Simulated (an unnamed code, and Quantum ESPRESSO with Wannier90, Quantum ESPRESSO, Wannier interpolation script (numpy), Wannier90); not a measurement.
# IrOs: Hall conductivities by two programs

The same cell of IrOs goes through two programs. Which numbers are robust?

Main program and level: unnamed code, and Quantum ESPRESSO with Wannier90; PBE, plane waves, spinors with spin–orbit coupling; Wannier interpolation.

**1. Set-up**

It takes space group P-6m2 (No. 187, hexagonal). Conventional cell: a = 2.744 Å, b = 2.744 Å, c = 4.361 Å, α = 90.00°, β = 90.00°, γ = 120.00°. Nearest to Os lie 6 Ir at 2.70 Å and 6 Os at 2.74 Å. Nearest to Ir lie 6 Os at 2.70 Å and 6 Ir at 2.74 Å. Farther neighbours are not listed.

The cell is taken from the Materials Project. The cell comes from a database of computed structures and need not be a phase that has been made.

**2. The state with spin–orbit coupling, the unnamed code**

Without spin–orbit coupling the spin Hall conductivity of a non-magnetic crystal vanishes, so the run uses two-component states. It also sets the energy scale for the windows of the Wannier step. A path through the zone is solved too, as a test for the model.

input.yaml reads:

```yaml
crystal:
  lattice:
    - [2.7436214815, 0.0, 0.0]
    - [-1.3718107407, 2.3760459013, 0.0]
    - [0.0, 0.0, 4.36088301]
  atoms:
    - { symbol: Os, position: [0.33333333, 0.66666667, 0.0] }
    - { symbol: Ir, position: [0.66666667, 0.33333333, 0.5] }
kpoints:
  mp_grid: { grid: [9, 9, 5] }
  band_path:
    path:
      - [0.0, 0.0, 0.0]
      - [0.5, 0.0, 0.0]
      - [0.3333333333, 0.3333333333, 0.0]
      - [0.0, 0.0, 0.0]
      - [0.0, 0.0, 0.5]
      - [0.5, 0.0, 0.5]
    npoints: 15
scf:
  occupations: { method: fermi_dirac, width: 0.05 }
  n_extra_bands: 21
  max_iter: 120
hamiltonian:
  xc: pbe
magnetization:
  noncollinear: true
  spin_orbit: true
output:
  write_bands: true
  eigenvalues: true
checkpoint:
  write: ck
```

Run with:

```
> dft run input.yaml --threads 2 --pin off --max-ram 6144MiB --backend cpu --events-out ev --progress --plain --runs-dir out
```

Numbers of over 12 decimals in the logs are rounded to 6 here.

What it wrote:

```text
scf.n_extra_bands = 21 over 33 filled bands (N_el = 33.0): the run solves 54 bands
Engine: dft, aarch64-unknown-linux-gnu
Pseudopotentials: kind: paw_fr
Pseudopotential: Os, paw_fr, valence charge 16, recommended cutoff 420 eV (normal), Os.paw#standard-fr
Pseudopotential: Ir, paw_fr, valence charge 17, recommended cutoff 420 eV (normal), Ir.paw#standard-fr
Functional definition: PBE
[...]
k-point 0: bands = [... 29 lower, 23.5937, 23.6460, 23.6460, 23.9861, 23.9861, 25.1953, 25.1953, 26.4572, ... 17 higher]
  k-point 1: bands = [... 29 lower, 23.1416, 23.8620, 23.8620, 24.2977, 24.2977, 24.4199, 24.5492, 26.5700, ... 17 higher]
  k-point 2: bands = [... 29 lower, 22.3248, 22.7063, 22.7063, 25.2889, 25.2889, 25.4207, 25.4944, 26.3855, ... 17 higher]
  k-point 35: bands = [... 29 lower, 23.6596, 24.4346, 24.4953, 26.2900, 26.3914, 26.9095, 27.0056, 32.1758, ... 17 higher]
[key lines of the parts left out:]
SCF converged after 7 iterations
Magnetization: |M| = 0.0000 μB,  M = (+0.0000, +0.0000, +0.0000) μB
Free energy (F): -23380.917906 eV
Fermi energy:    25.925212 eV
```

Wall time 10 s (2 threads of Arm Neoverse V2, shared host); peak memory 0.46 GiB; 20 s of CPU time.

Read from the output:

- Fermi energy: 25.93 eV

The run, held to time reversal, converged; its Fermi energy lies at 25.93 eV on this program's zero.

**3. Wannier functions**

Hall sums need up to millions of k-points, far too many to solve directly. Wannier functions carry the Hamiltonian from a coarse mesh to any point. States in the frozen window are kept exactly on the mesh, and the wide outer window gives the s and p orbitals states to project on.

Trial orbitals: Os 6s, Os 6p, Os 5d, Ir 6s, Ir 6p and Ir 5d (36 spinor functions). The windows are counted from the Fermi energy of the run before: outer to 42.4 eV above it, frozen to 3.0 eV.

input.yaml, the sections that differ from step 2:

```yaml
kpoints:
  mp_grid: { grid: [9, 9, 5] }
checkpoint:
  read: ck
output:
  wannier:
    kmesh: [6, 6, 3]
    projections:
      - { species: Os, l: s, shell: 6 }
      - { species: Os, l: p, shell: 6 }
      - { species: Os, l: d, shell: 5 }
      - { species: Ir, l: s, shell: 6 }
      - { species: Ir, l: p, shell: 6 }
      - { species: Ir, l: d, shell: 5 }
    seedname: w
    disentanglement:
      window: [14.53, 68.32]
      frozen_window: [14.53, 28.93]
      conv_tol: 1.0e-07
      mix: 1.0
    minimise: true
    conv_tol: 1.0e-05
    max_iter: 1500
    write_tb: true
# crystal, scf, hamiltonian, magnetization: as in step 2
```

What it wrote:

```text
Os: the file doesn't list 6p, so it is added from the neutral free atom; the dataset's partial waves leave at most 5.1e-3 of an orbital's norm unspanned inside its sphere
Ir: the file doesn't list 6p, so it is added from the neutral free atom; the dataset's partial waves leave at most 2.8e-2 of an orbital's norm unspanned inside its sphere
[...]
Crystal: 2 atoms, lattice volume = 28.428 Å³
[...]
WARN: <dir> 1750 periodic images of 1618 elements of H(R) lie 4.88e-4 to 1.95e-3 Å beyond their element's nearest image, near the 9.77e-4 Å window within which an element is shared among its images; whether they share it moves the interpolated H(k) by 5.4e-2 eV (Frobenius norm, root mean square over the Brillouin zone); at the model's own mesh points H(k) does not change
[key lines of the parts left out:]
SCF converged after 3 iterations
Magnetization: |M| = 0.0000 μB,  M = (+0.0000, +0.0000, +0.0000) μB
Free energy (F): -23380.917906 eV
Fermi energy:    25.925318 eV
```

The job ended after 46 s (2 threads; peak memory 0.88 GiB).

Numbers from this step:

```
gauge-invariant spread                         : 30.12 Å²
total spread                                   : 38.45 Å²
line searches of the spread                    : 66
subspace iterations                            : 83
mean miss of frozen states between mesh points : 0.003282 eV
```

**4. Sums over the zone**

The spin Berry curvature peaks sharply where spin–orbit coupling splits states near the Fermi energy, so the sum is repeated on finer meshes, and a temperature smooths the occupation step.

A script picks the subspace from the projections, lowers the spread by a short descent, and takes spin and orbital operators from the orthonormalised projections. Pairs of states closer than 0.02 eV are damped in the spin and orbital sums (the key broadening serves the optics alone). Meshes are rounded to multiples of the Wannier mesh, and the results are averaged over the point group, which imposes its zeros and equalities. The tops of the windows are set anew from the energies on the Wannier mesh. 

berry.in reads:

```
seed = w
model = projections
fermi_energy = 25.92521
temperature = 300
threads = 2
electrons = 17
meshes = 24 24 12  54 54 27  78 78 39
reduce_mesh = true
outer_window = 14.53 67.62
frozen_window = 14.53 28.93
subspace_iterations = 15
spread_steps = 150
start = atomic
broadening = 0.2
plane = -0.5 -0.0 -0.5  1 0 0  0 0 1
plane_points = 61
node_window = 0.2
node_mesh = 14
bands_file = bands.tsv
path = 0 0 0  0.5 0 0  0.33333333 0.33333333 0  0 0 0  0 0 0.5  0.5 0 0.5
check_window = 1.5
```

Run with:

```
> python berry.py berry.in
```

What it wrote:

```text
Wannier interpolation of Berry-phase quantities

 bands 88, functions 36, k-points 108 (6 6 3), neighbours 8
 states in the outer window: 64 to 71; frozen: 20 to 24
 subspace: Omega_I = 30.3368 A^2 after 15 iterations; least singular value of the projections 6.18e-02; spread descent 150 steps; share on the trial orbitals 0.9900
 total spread 39.2229 A^2
   n      centre (A)                     spread (A^2)
   1   -0.1881    2.0658    0.1236     1.1086
   2   -0.1932    2.0610    0.1289     1.1112
   3   -0.0356    1.9076   -0.5353     1.1795
   4   -0.0447    1.9103   -0.5341     1.1810
   5    0.5929    1.9713    0.1325     1.1779
   6    0.5869    1.9793    0.1352     1.1774
[...]
sums are averaged over 24 operations of the point group (12 with time reversal)
 Fermi level of the model for 17 electrons at 300 K: 25.8952 eV (-30 meV from the typed one)

 bands on the path within 1.5 eV of the Fermi level: miss against the run's own, r.m.s. 14.0 meV, largest 108 meV (855 levels)
 model ready after 31 s

 anomalous Hall conductivity at the Fermi level (S/cm)
   mesh            T = 0: yz          zx          xy    |  T: yz          zx          xy       seconds   points summed
   24   24   12          0.0         0.0         0.0  |         0.0         0.0         0.0       8.8      6912
   54   54   27          0.0         0.0         0.0  |         0.0         0.0         0.0       8.1      6480
   78   78   39          0.0         0.0         0.0  |         0.0         0.0         0.0      19.6     15876
 mesh 24 24 12: spin Hall z:xy x:yz y:zx    1334.5     867.0     916.6; orbital    5690.9    6327.7    5763.5; Nernst   0.000   0.000   0.000
 mesh 54 54 27: spin Hall z:xy x:yz y:zx    1297.5     257.0     884.1; orbital    5571.8    6342.1    5732.8; Nernst   0.000   0.000   0.000
 mesh 78 78 39: spin Hall z:xy x:yz y:zx    1206.3     145.5    1031.5; orbital    5569.4    6333.9    5737.4; Nernst   0.000   0.000   0.000
 largest part removed by the averaging on the shifted mesh 24 24 12 (noise of model and mesh): ahc 44, shc 436, ohc 252

 at the Fermi level, T = 300 K: states below 17.002, density of states 1.557 /eV a cell
[...]
plasma energies xx yy zz (eV):    7.453    7.453    6.914
[...]
spin Hall conductivity ((hbar/e) S/cm); rows current, columns field
   x         0.0        0.0        0.0
             0.0        0.0      145.5
             0.0    -1031.5        0.0
   y         0.0        0.0     -145.5
             0.0        0.0        0.0
          1031.5        0.0        0.0
   z         0.0     1206.3        0.0
         -1206.3        0.0        0.0
             0.0        0.0        0.0
 orbital (atom-centred) Hall conductivity ((hbar/e) S/cm); rows current, columns field
   x         0.0        0.0        0.0
             0.0        0.0     6333.9
             0.0    -5737.4        0.0
   y         0.0        0.0    -6333.9
             0.0        0.0        0.0
          5737.4        0.0        0.0
   z         0.0     5569.4        0.0
         -5569.4        0.0        0.0
             0.0        0.0        0.0
[...]
curvature map on 61 x 61 points: largest |Omega| x y z (A^2)      396.2      389.1      746.0

 touching points of neighbouring bands within 0.2 eV: 28 found (8 s; the search isn't exhaustive)
    k (fractional)              lower band  E-EF (eV)  Chern number
  -0.2673  -0.1301   0.0219       17      -0.041 line or unresolved
  -0.2859   0.0072  -0.4970       17       0.072 line or unresolved
  -0.3217  -0.4442  -0.0119       15      -0.034 line or unresolved
   0.0010  -0.2182   0.4355       19       0.168 line or unresolved
  -0.1391   0.0867  -0.4637       19      -0.043 line or unresolved
  -0.1371  -0.1315  -0.4881       18       0.078       -1
  -0.0008   0.2029  -0.4328       19       0.116 line or unresolved
  -0.0103  -0.0217  -0.4801       19      -0.156 line or unresolved
  -0.4938   0.4978  -0.3124       15      -0.081 line or unresolved
   0.2815   0.4291   0.1689       15      -0.039       +1
   0.2766  -0.2804  -0.4978       17       0.068 line or unresolved
  -0.2837  -0.2855   0.1679       15      -0.038       -1
  -0.0151  -0.4921  -0.3279       15      -0.042 line or unresolved
   0.4931   0.0151  -0.3265       15      -0.048 line or unresolved
  -0.2326  -0.4493  -0.1567       15      -0.057 line or unresolved
  -0.2336   0.2533   0.4998       17       0.034 line or unresolved
  -0.4275  -0.2869   0.1657       15      -0.019       -1
   0.2259  -0.2249   0.4360       19       0.190 line or unresolved
   0.1479   0.1518  -0.2885       19      -0.145 line or unresolved
  -0.2936  -0.4296   0.1628       15      -0.035 line or unresolved
  -0.1556   0.1410  -0.4283       19      -0.099 line or unresolved
   0.3188   0.2364   0.1584       15      -0.037 line or unresolved
   0.4955   0.0084   0.3160       15      -0.070 line or unresolved
  -0.4953  -0.4965   0.3160       15      -0.069 line or unresolved
  -0.2668   0.1609  -0.4908       18       0.069 line or unresolved
   0.1322  -0.2679   0.4858       18       0.071       -1
   0.1290   0.1377  -0.4872       18       0.068       +1
   0.1401   0.1291   0.4883       18       0.079       -1

 done after 82 s
```

Elapsed: 82 s, on 2 threads; peak memory 0.55 GiB.

Counting electrons on the dense mesh moves the Fermi energy by -30 meV from the typed one; the mesh and smearing of the self-consistent run and the miss of the model all enter. All sums of the script use the moved value.

The model follows the run's bands within 1.5 eV of the Fermi energy to 14 meV r.m.s. and 108 meV at worst, inside the 50 and 400 meV that were set as limits.

On the meshes from coarse to fine the spin Hall component z:xy at 300 K reads 1334, 1298 and 1206 (hbar/e) S/cm. The last step changes it by about 8 %.

T = 300 K, mesh [78, 78, 39]. Spin Hall conductivity against shift of the Fermi energy, zero at the neutral filling; values in (hbar/e) S/cm:

| shift of the Fermi energy (eV) | z:xy | x:yz | y:zx |
| --- | --- | --- | --- |
| -1.50 | -50.3 | -165 | 943 |
| -1.40 | -131 | -254 | 841 |
| -1.30 | -191 | -480 | 753 |
| -1.20 | -193 | -586 | 644 |
| -1.10 | -160 | -619 | 471 |
| -1.00 | -172 | -627 | 368 |
| -0.90 | -71.7 | -601 | 417 |
| -0.80 | 56.2 | -439 | 348 |
| -0.65 | 176 | -240 | 596 |
| -0.55 | 169 | -302 | 559 |
| -0.45 | 437 | -102 | 875 |
| -0.35 | 466 | -137 | 824 |
| -0.25 | 727 | 182 | 1131 |
| -0.15 | 904 | 341 | 1023 |
| -0.05 | 1086 | 435 | 1201 |
| 0.00 | 1206 | 146 | 1032 |
| 0.05 | 1323 | -186 | 793 |
| 0.15 | 1375 | -448 | 586 |
| 0.25 | 1348 | -672 | 485 |
| 0.35 | 1340 | -407 | 575 |
| 0.45 | 1334 | -346 | 610 |
| 0.55 | 1462 | -288 | 897 |
| 0.65 | 1659 | -494 | 1225 |
| 0.80 | 1909 | -90.1 | 1390 |
| 0.90 | 2080 | 324 | 1444 |
| 1.00 | 2067 | 586 | 1551 |
| 1.10 | 1919 | 793 | 1534 |
| 1.20 | 1752 | 542 | 1514 |
| 1.30 | 1520 | 673 | 1414 |
| 1.40 | 1443 | 762 | 1438 |
| 1.50 | 1436 | 1176 | 1827 |

**5. The state with spin–orbit coupling, Quantum ESPRESSO**

The second program starts from the same cell.

scf.in reads:

```
&control
  calculation = 'scf', prefix = 'w', outdir = './tmp', pseudo_dir = './pseudo'
/
&system
  ibrav = 0, nat = 2, ntyp = 2
  ecutwfc = 63
  occupations = 'smearing', smearing = 'fd', degauss = 0.003675
  nbnd = 55
  noncolin = .true., lspinorb = .true.
/
&electrons
  conv_thr = 1e-09, mixing_beta = 0.4, mixing_mode = 'plain', electron_maxstep = 100
/
CELL_PARAMETERS angstrom
 2.74362148 0.00000000 0.00000000
 -1.37181074 2.37604590 0.00000000
 0.00000000 0.00000000 4.36088301
ATOMIC_SPECIES
 Os 1.0 Os.upf
 Ir 1.0 Ir.upf
ATOMIC_POSITIONS crystal
 Os 0.33333333 0.66666667 0.00000000
 Ir 0.66666667 0.33333333 0.50000000
K_POINTS automatic
 9 9 5 0 0 0
```

Run with:

```
> OMP_NUM_THREADS=1 mpirun -n 2 pw.x -nk 2 -in scf.in > scf.out
```

What it wrote:

```text
[excerpt: banner, timings and solver notes left out]
Program PWSCF v.7.5 starts
     bravais-lattice index     =            0
     lattice parameter (alat)  =       5.1847  a.u.
     unit-cell volume          =     191.8448 (a.u.)^3
     number of atoms/cell      =            2
     number of atomic types    =            2
     number of electrons       =        33.00
     number of Kohn-Sham states=           55
[...]
Called by electrons:
     Called by c_bands:
     Called by *egterg:
     Called by h_psi:
     General routines
     Parallel routines
=------------------------------------------------------------------------------=
   JOB DONE.
=------------------------------------------------------------------------------=
=------------------------------------------------------------------------------=
   JOB DONE.
=------------------------------------------------------------------------------=
[key lines of the parts left out:]
!    total energy              =    -433.45962488 Ry
the Fermi energy is    26.0768 ev
convergence has been achieved in   9 iterations
```

Read from the output:

```
Fermi energy : 26.08 eV
```

The run, held to time reversal, converged; its Fermi energy lies at 26.08 eV on this program's zero.

**6. Non-self-consistent run**

This interface needs every point of a uniform mesh, without symmetry, and many empty states for the outer window.

nscf.in reads:

```
&control
  calculation = 'nscf', prefix = 'w', outdir = './tmp', pseudo_dir = './pseudo', verbosity = 'low'
/
&system
  ibrav = 0, nat = 2, ntyp = 2
  ecutwfc = 63
  occupations = 'smearing', smearing = 'fd', degauss = 0.003675
  nbnd = 90
  noncolin = .true., lspinorb = .true.
  nosym = .true., noinv = .true.
/
&electrons
  conv_thr = 1e-09, mixing_beta = 0.4, mixing_mode = 'plain', electron_maxstep = 100, diago_full_acc = .true.
/
CELL_PARAMETERS angstrom
 2.74362148 0.00000000 0.00000000
 -1.37181074 2.37604590 0.00000000
 0.00000000 0.00000000 4.36088301
ATOMIC_SPECIES
 Os 1.0 Os.upf
 Ir 1.0 Ir.upf
ATOMIC_POSITIONS crystal
 Os 0.33333333 0.66666667 0.00000000
 Ir 0.66666667 0.33333333 0.50000000
K_POINTS crystal
108
 0.0000000000 0.0000000000 0.0000000000 0.00925926
 0.0000000000 0.0000000000 0.3333333333 0.00925926
 0.0000000000 0.0000000000 0.6666666667 0.00925926
 ... (the rest of the uniform mesh)
```

Run with:

```
> OMP_NUM_THREADS=1 mpirun -n 2 pw.x -nk 2 -in nscf.in > nscf.out
```

What it wrote:

```text
[excerpt: banner, timings and solver notes left out]
[banner, memory and clock lines left out]
     bravais-lattice index     =            0
     lattice parameter (alat)  =       5.1847  a.u.
     unit-cell volume          =     191.8448 (a.u.)^3
     number of atoms/cell      =            2
     number of atomic types    =            2
     number of electrons       =        33.00
     number of Kohn-Sham states=           90
     kinetic-energy cutoff     =      63.0000  Ry
     charge density cutoff     =     252.0000  Ry
[...]
The potential is recalculated from file :
     ./tmp/w.save/charge-density
     Starting wfcs are   40 randomized atomic wfcs +   50 random wfcs
     Band Structure Calculation
     c_bands:  2 eigenvalues not converged
     End of band structure calculation
     Number of k-points >= 100: set verbosity='high' to print the bands.
     the Fermi energy is    26.0325 ev
     (compare with:    26.0768 eV, computed in scf)
     XML data file, pseudopotentials, collected wavefunctions
```

**7. The interface to Wannier90**

Overlaps between neighbouring points give spreads and the position operator; the spin matrices serve the spin current.

pw2wan.in reads:

```
&inputpp
  outdir = './tmp', prefix = 'w', seedname = 'w'
  write_mmn = .true., write_amn = .true., write_spn = .true., spn_formatted = .true.
/
```

Run with:

```
> OMP_NUM_THREADS=1 mpirun -n 2 pw2wannier90.x -in pw2wan.in > pw2wannier90.out
```

What it wrote:

```text
[excerpt: banner, timings and solver notes left out]
[banner, memory and clock lines left out]
     Reading nscf_save data
     ./tmp/w.save/
     IMPORTANT: XC functional enforced from input :
     Exchange-correlation= PBE
                           (   1   4   3   4   0   0   0)
     Any further DFT definition will be discarded
     Please, verify this is what you really want
     Reading collected, re-writing distributed wavefunctions
      Spin CASE ( non-collinear )
  Wannier mode is: standalone
  -----------------
  *** Reading nnkp
  -----------------
[...]
-0.000005    0.577353    0.000000  1  1  1    1.000000
[... cut ...]
  *** Compute  A projections
  Number of local k points =      108
  AMN calculated
  ---------------
  *** Compute  M
  ---------------
  Number of local k points =      108
  MMN calculated
  ------------------
  *** Compute  Spin
  ------------------
  Number of local k points =      108
  SPIN calculated
  *** Orbital terms are not computed
  *** SHC terms are not computed
  ----------------
  *** Write bands
  ----------------
  *** Plot info is not printed
  *** Parity info is not printed
  ------------
  *** Stop pp
  ------------
     Internal routines:
     Internal routines:
```

Hardware: 2 MPI ranks.

[end of part 1 of 2]

[Logs and program files are shortened in this print: banners, set-up blocks, solver, clock and traceback lines can be left out without a mark of their own.]

[Logs are printed without paths, hosts, clocks, repeated set-up lines and the standing remarks that a program may print on its own settings, such as how far it seeks lower states.]

[Hosts, paths, dates, database ids (printed as entryN), source tags and the programs' standing remarks are cut or masked in the printed files.]

[Where a cell is said to come from a database of computed structures, the database is the Materials Project.]

[Lattice constants of own cells that a recipe calls measured were typed without a cited source.]
